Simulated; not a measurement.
## CsCl (Pm-3m): phonons and vibrational spectra

How does CsCl (Pm-3m) vibrate, and is this structure a minimum?

Main program and level: unnamed code; DFT PBE, scalar-relativistic, plane waves, PAW; PAW set soft_1.

This is a report of a sequence of runs, with most program output left out.

**1. Starting point**

It takes space group Pm-3m (No. 221, cubic). The conventional cell has a = 4.123 Å, b = 4.123 Å, c = 4.123 Å, α = 90.00°, β = 90.00°, γ = 90.00°. Nearest to Cs lie 8 Cl at 3.57 Å. Nearest to Cl lie 8 Cs at 3.57 Å. Farther neighbours and most contacts between anions are not listed.

Structure file:

```cif
data_structure
_symmetry_space_group_name_H-M 'P 1'
_symmetry_Int_Tables_number 1
_cell_length_a 4.1230
_cell_length_b 4.1230
_cell_length_c 4.1230
_cell_angle_alpha 90.000
_cell_angle_beta 90.000
_cell_angle_gamma 90.000
_cell_volume 70.09
loop_
_atom_site_label
_atom_site_type_symbol
_atom_site_fract_x
_atom_site_fract_y
_atom_site_fract_z
_atom_site_occupancy
Cs1 Cs 0.00000 0.00000 0.00000 1
Cl2 Cl 0.50000 0.50000 0.50000 1
```

**2. Relaxation**

Harmonic phonons are second derivatives at a point where the forces vanish, and they are wanted at zero stress, so atoms and cell are relaxed first.

The input, input.yaml:

```yaml
crystal:
  lattice:
    - [4.123, 0.0, 0.0]
    - [0.0, 4.123, 0.0]
    - [0.0, 0.0, 4.123]
  atoms:
    - { symbol: Cs, position: [0.0, 0.0, 0.0] }
    - { symbol: Cl, position: [0.5, 0.5, 0.5] }
kpoints:
  mp_grid: { grid: [6, 6, 6] }
hamiltonian:
  xc: pbe
  pseudopotentials: { kind: paw, paw: { folder: soft_1 } }
scf:
  occupations: { method: gaussian, width: 0.02 }
output:
  forces: true
  stress: true
  eigenvalues: true
relax:
  adjacent_minimum: "off"
  f_tol: 0.005
  max_steps: 80
  cell: { stress_tol: 0.05 }
```

Command:

```sh
$ dft run input.yaml --threads 4 --pin off --max-ram 7168MiB --backend cpu --events-out ev --progress --plain --runs-dir out
```

Wall time 16 s (4 threads of Intel Xeon at 2.50GHz (Skylake/Cascade Lake), shared host); peak memory 0.36 GiB.

Relaxation path:

| step | energy less that of the first step (eV) | largest force component (eV/Å) | pressure (GPa) | volume (Å³) |
| --- | --- | --- | --- | --- |
| 1 | 0.0000 | 0.0000 | 1.00 | 70.09 |
| 2 | -0.0086 | 0.0000 | 0.54 | 71.89 |
| 3 | -0.0126 | 0.0000 | 0.06 | 74.12 |
| 4 | -0.0127 | 0.0000 | 0.00 | 74.39 |
| 5* | -0.0127 | 0.0000 | 0.00 | 74.39 |

Relaxation steps marked * repeat the geometry before them on a plane-wave basis chosen anew for their cell, so energy and pressure can jump there.

The run keeps the 48 symmetry operations that it works with, so distortions that break them were not tested.

| conventional cell, symmetrised | before | after | change |
| --- | --- | --- | --- |
| a (Å) | 4.123 | 4.206 | +2.0 % |
| b (Å) | 4.123 | 4.206 | +2.0 % |
| c (Å) | 4.123 | 4.206 | +2.0 % |
| volume (Å³/atom) | 35.04 | 37.19 | +6.1 % |

The relaxed structure:

```cif
data_structure
_symmetry_space_group_name_H-M 'P 1'
_symmetry_Int_Tables_number 1
_cell_length_a 4.2057
_cell_length_b 4.2057
_cell_length_c 4.2057
_cell_angle_alpha 90.000
_cell_angle_beta 90.000
_cell_angle_gamma 90.000
_cell_volume 74.39
loop_
_atom_site_label
_atom_site_type_symbol
_atom_site_fract_x
_atom_site_fract_y
_atom_site_fract_z
_atom_site_occupancy
Cs1 Cs 0.00000 0.00000 0.00000 1
Cl2 Cl 0.50000 0.50000 0.50000 1
```

This step gave:

```yaml
pressure: 0.003671 GPa
gap_on_the_k_mesh: 5.008 eV
volume_per_atom: 37.19 Å³
direct_gap_on_mesh: 5.008 eV
```

In this step the volume went from 35.04 to 37.19 Å³/atom.

**3. Relaxing to small forces for the phonons**

Phonons need a cell at rest on their own settings, so the relaxation is repeated with tight tolerances on forces and stress on the k mesh and occupations of the first response run.

The input, input.yaml:

```yaml
crystal:
  lattice:
    - [4.2056660179, 0.0, 0.0]
    - [0.0, 4.2056660179, 0.0]
    - [0.0, 0.0, 4.2056660179]
  atoms:
    - { symbol: Cs, position: [0.0, 0.0, 0.0] }
    - { symbol: Cl, position: [0.5, 0.5, 0.5] }
kpoints:
  mp_grid: { grid: [6, 6, 6] }
hamiltonian:
  xc: pbe
  pseudopotentials: { kind: paw, paw: { folder: soft_1 } }
scf:
  occupations: { method: fixed }
output:
  forces: true
  stress: true
  eigenvalues: true
  write_density: true
  write_potential: true
  elf: true
  volumetric_format: npy
relax:
  adjacent_minimum: "off"
  f_tol: 0.001
  max_steps: 60
  cell: { stress_tol: 0.01 }
```

It took 7 s on 4 threads; peak memory 0.36 GiB.

Little changed from the start: no atom moved by 0.005 Å and no cell edge by 0.1 %.

This step gave:

- pressure: 0.003672 GPa

ELF in the ac plane at fractional y = 0.000, with atoms of Cs within 0.2 Å of it. It is the smooth field of the valence electrons, not physical close to the nuclei.

Ten even steps from '_' (0.01) to '@' (0.89), each cell a mean:
```
::**@@@@%%==____..**@@@@%%==
##%%@@@@##--______==%%@@@@%%
@@@@@@%%++..______::**@@@@@@
@@@@%%++..__________::**%%@@
##**--..______________::==**
....______________________..
____________________________
____________________________
====::________________..--==
@@%%**--____________..++##%%
@@@@@@##--________..++%%@@@@
@@@@@@@@**::______--%%@@@@@@
==##@@@@%%==____..**@@@@%%**
__==@@@@@@==____..##@@@@##::
```
Columns run along a (4.2 Å), rows up along c (4.2 Å). Atoms in or near the plane, at fractional coordinates: Cs at (0.00, 0.00).

Valence density in the ac plane at fractional y = 0.000, with atoms of Cs within 0.2 Å of it. It is the smooth field of the valence electrons, not physical close to the nuclei.

Ten even steps from '_' (-0.3 e/Å³) to '@' (1.1 e/Å³), each cell a mean:
```
::**@@##==::::::::--++%%@@++
%%@@@@**--::::::::::==##@@@@
@@%%**==::::::::::::--==##%%
++==----::::::::::::::--==++
----::::::::::::::::::::::--
::::::::::::::::::::::::::::
::::::::::::::::::::::::::::
::::::::::::::::::::::::::::
::::::::::::::::::::::::::::
====--::::::::::::::::::--==
####++--::::::::::::--==**##
@@@@%%++--::::::::::--**@@@@
==##@@##==::::::::--==%%@@**
__==@@##==::::::::--++@@%%::
```
Columns run along a (4.2 Å), rows up along c (4.2 Å). Atoms in or near the plane, at fractional coordinates: Cs at (0.00, 0.00).

Electrostatic potential energy in the ac plane at fractional y = 0.000, with atoms of Cs within 0.2 Å of it. With pseudopotentials it is smooth inside the atoms' cores, unlike the true potential.

Ten even steps from '0' (-20 eV) to '9' (9 eV), each cell a mean:
```
00026889885100
00047899986200
01368999987521
45788999998765
78899999999888
88999999999998
99999999999999
89999999999998
88899999999988
66789999998876
22578999998642
00157899987300
00026899885100
00026889874000
```
Columns run along a (4.2 Å; values clipped at the 3rd and 97th percentile), rows up along c (4.2 Å). Atoms in or near the plane, at fractional coordinates: Cs at (0.00, 0.00).

The forces vanish by symmetry and the pressure is 0.004 GPa, within the tolerances set. The cell now holds 37.19 Å³/atom.

**4. Modes at Γ**

The zone centre is the only wavevector solved here; it holds the modes that light can see, as far as symmetry allows. The response to a homogeneous field gives the Born charges and the dielectric tensor.

input.yaml, the sections that differ from step 3:

```yaml
output:
  eigenvalues: true
phonons:
  method: dfpt
  dielectric: true
  rigid_motions: translations
# crystal, kpoints, hamiltonian, scf: as in step 3
# relax: removed
```

Wall time 51 s (4 threads); peak memory 0.5 GiB; 57 s of CPU time.

This step gave:

```yaml
sum_rule_residual_before_enforcement: 5.98e-4 eV/Å²
miss_of_the_charge_sum_rule: 4.22e-4 e
estimated_error_of_the_dielectric_tensor: 0.005284
estimated_error_of_the_born_charges: 0.009653 e
point_group: m-3m
highest_optical_mode_at_the_zone_centre_no_lo_to_term: 74.02 cm⁻¹
lowest_optical_zone_centre_mode: 74.02 cm⁻¹
mean_high_frequency_dielectric_constant: 2.740
largest_born_charge_third_of_the_trace: 1.321 e
mean_static_dielectric_constant: 10.27
top_of_the_zone_centre_spectrum_with_the_field: 143.3 cm⁻¹
```

Without the LO-TO term. Patterns of degenerate modes are one choice out of their space. Modes at Γ, with each element's share of the kinetic energy:

| mode | frequency (cm⁻¹) | symmetry | Cs % | Cl % |
| --- | --- | --- | --- | --- |
| 1 | 0.0 | acoustic | 79 | 21 |
| 2 | 0.0 | acoustic | 79 | 21 |
| 3 | 0.0 | acoustic | 79 | 21 |
| 4 | 74.0 | T1u | 21 | 79 |
| 5 | 74.0 | T1u | 21 | 79 |
| 6 | 74.0 | T1u | 21 | 79 |

Displacements in mode 6 (74.0 cm⁻¹), the largest set to 1:
```
Cs1  0.00  0.00 -0.27
Cl2  0.00  0.00  1.00
```

Optical modes at the zone centre, without and with the macroscopic field of the longitudinal modes; each column is sorted by frequency, so a row need not hold one and the same mode. Modes with and without the field, by row:

| rank among optical modes | no field (cm⁻¹) | q along (1, 0, 0) (cm⁻¹) |
| --- | --- | --- |
| 1 | 74 | 74 |
| 2 | 74 | 74 |
| 3 | 74 | 143.3 |

Born charge (rows field, columns displacement) (e), principal values of the symmetric part by kind of site:

| atom | atoms with these values | low | middle | high | mean |
| --- | --- | --- | --- | --- | --- |
| Cs1 | 1 | 1.32 | 1.32 | 1.32 | 1.32 |
| Cl2 | 1 | -1.32 | -1.32 | -1.32 | -1.32 |

In full for Cl2:

```
-1.32  0.00  0.00
 0.00 -1.32  0.00
 0.00  0.00 -1.32
```

High-frequency dielectric tensor:

```
2.74 0.00 0.00
0.00 2.74 0.00
0.00 0.00 2.74
```

Static dielectric tensor (ions relaxed, fixed cell):

```
10.27  0.00  0.00
 0.00 10.27  0.00
 0.00  0.00 10.27
```

Transverse modes. Infrared lines, with heights relative to the strongest:

| position (cm⁻¹) | label | relative intensity |
| --- | --- | --- |
| 74 | T1u | 100 |

Before it was imposed, the acoustic sum rule was missed by 6.0e-4 eV/Å² and the charge sum rule by 4.2e-4 e. Small misses are needed for a sound result but don't prove that mesh and cutoff are converged. The lowest optical mode is real, 74.0 cm⁻¹.

**5. Summary of results**

- space group after relaxation (within 0.01 Å): Pm-3m
- volume per atom: 37.2 Å³
- gap on the k-mesh: 5.01 eV
- highest optical mode at the zone centre (no LO-TO term): 74.0 cm⁻¹
- top of the zone-centre spectrum with the field: 143 cm⁻¹
- lowest optical zone-centre mode: 74.0 cm⁻¹
- mean high-frequency dielectric constant: 2.74
- mean static dielectric constant: 10.3
- largest Born charge (third of the trace): 1.32 e
- imaginary modes at Γ (the only wavevector solved): none

The structure is stable against zone-centre distortions, since no mode there is imaginary; other wavevectors were not solved, so zone-boundary instabilities are untested. Without the field, the optical modes at Γ form one degenerate level at 74 cm⁻¹. No dispersion was computed. The highest mode in this list at Γ, 74.0 cm⁻¹, is mostly motion of Cl (79 % of the kinetic energy). With the macroscopic field of the longitudinal modes the top of the zone-centre spectrum lies at 143 cm⁻¹, against 74 cm⁻¹ without it. Lattice motion raises the mean dielectric constant from 2.740 to 10.27. The strongest infrared line is at 74 cm⁻¹. Spin-orbit coupling is left out, which can matter for the heavy elements here. These are harmonic frequencies at zero temperature: anharmonic shifts, linewidths and thermal expansion are left out.

[Logs are printed without paths, hosts, clocks, repeated set-up lines and the standing remarks that a program may print on its own settings, such as how far it seeks lower states.]

[Hosts, paths, dates, database ids (printed as entryN), source tags and the programs' standing remarks are cut or masked in the printed files.]
